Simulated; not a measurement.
```xyz
4
Lattice="1.995 1.152 6.594 -1.995 1.152 6.594 0.000 -2.303 6.594" Properties=species:S:1:pos:R:3 pbc="T T T" subject="NaTbS2: spectral function in the small cell's zone" method="DFT, LDA+U, plane-wave PAW, default files, scalar-relativistic" program="unnamed code" settings="cutoff 420 eV, 8×8×8 k-mesh, Fermi-Dirac occupations, smearing width 0.02 eV, collinear spin, photon energies (21.2, 60, 900, 1486.7, 9251.7) eV, gaussian fwhm 0.45 eV, lorentzian fwhm at zero 0.1 eV, lorentzian slope 0.05 eV per eV, sample temperature 77 K, light unpolarised, analyser angle 54.7 deg from the beam (unpolarised) or the polarisation (linear), emission gaussian fwhm 0.5 eV, DOS k mesh 10×10×10, DOS method tetrahedron, spectral half width 0.15 eV, supercell matrix ([1, 1, -2], [1, 0, -2], [0, 1, -2]), paw, starting moments 6 0 0 0 μB" cost="1 run, 20 s in all on 4 threads of Intel Xeon Platinum 8488C (Sapphire Rapids), shared host (the runs of this entry)" notes="In doubt: a part-filled 4f shell, where there is one, can sit in one of many states, so energies may not be the lowest and differences between runs may mislead; derivatives with an open 4f shell can jump between states, which bears on forces and vibrations. The run is spin-polarised, with a total moment of 6.00 μB a cell (absolute 6.13). The program’s warnings: given moment on shells and open shell order search. Band theory can’t give the multiplets or the screened and unscreened peaks that open f shells show in photoemission, so the f part is a rough guide. Spin–orbit coupling is left out, which matters for the heavy atoms here. Semilocal Kohn–Sham gaps are too small." least_gap_of_the_main_run_on_its_meshes_and_path="1.86 eV" valence_top_among_the_solved_points="0.00 eV, weight 0.95 at (0.00, 0.00, 0.00) of the small cell's zone" conduction_bottom_among_the_solved_points="1.86 eV, weight 0.73 at (0.50, 0.00, 0.50) of the small cell's zone" weight_of_the_stored_levels_near_the_edges_6_ev_each_way_at_most_held_by_levels_of_under_half_a_state="26 %, in 12.7 levels a point" strongest_listed_peak_within_13_ev_of_the_zero_at_1486p7_ev="7.3 eV binding, mostly Tb 4f" strongest_listed_peak_within_13_ev_of_the_zero_at_21p2_ev="1.7 eV binding, mostly S 3p" tb_4f_centre_of_the_filled_part="-6.59 eV (8.1 states an atom)"
Tb    0.000    0.000    0.000
S     0.000    0.000    5.079
S     0.000    0.000   14.702
Na    0.000    0.000    9.890
```

[Logs are printed without paths, hosts, clocks, repeated set-up lines and the standing remarks that a program may print on its own settings, such as how far it seeks lower states.]

[Hosts, paths, dates, database ids (printed as entryN), source tags and the programs' standing remarks are cut or masked in the printed files.]

[Maps of the electrostatic potential energy from the program leave out the sawtooth potential of an applied field or a dipole correction, so their vacuum need not be flat; work functions include it.]
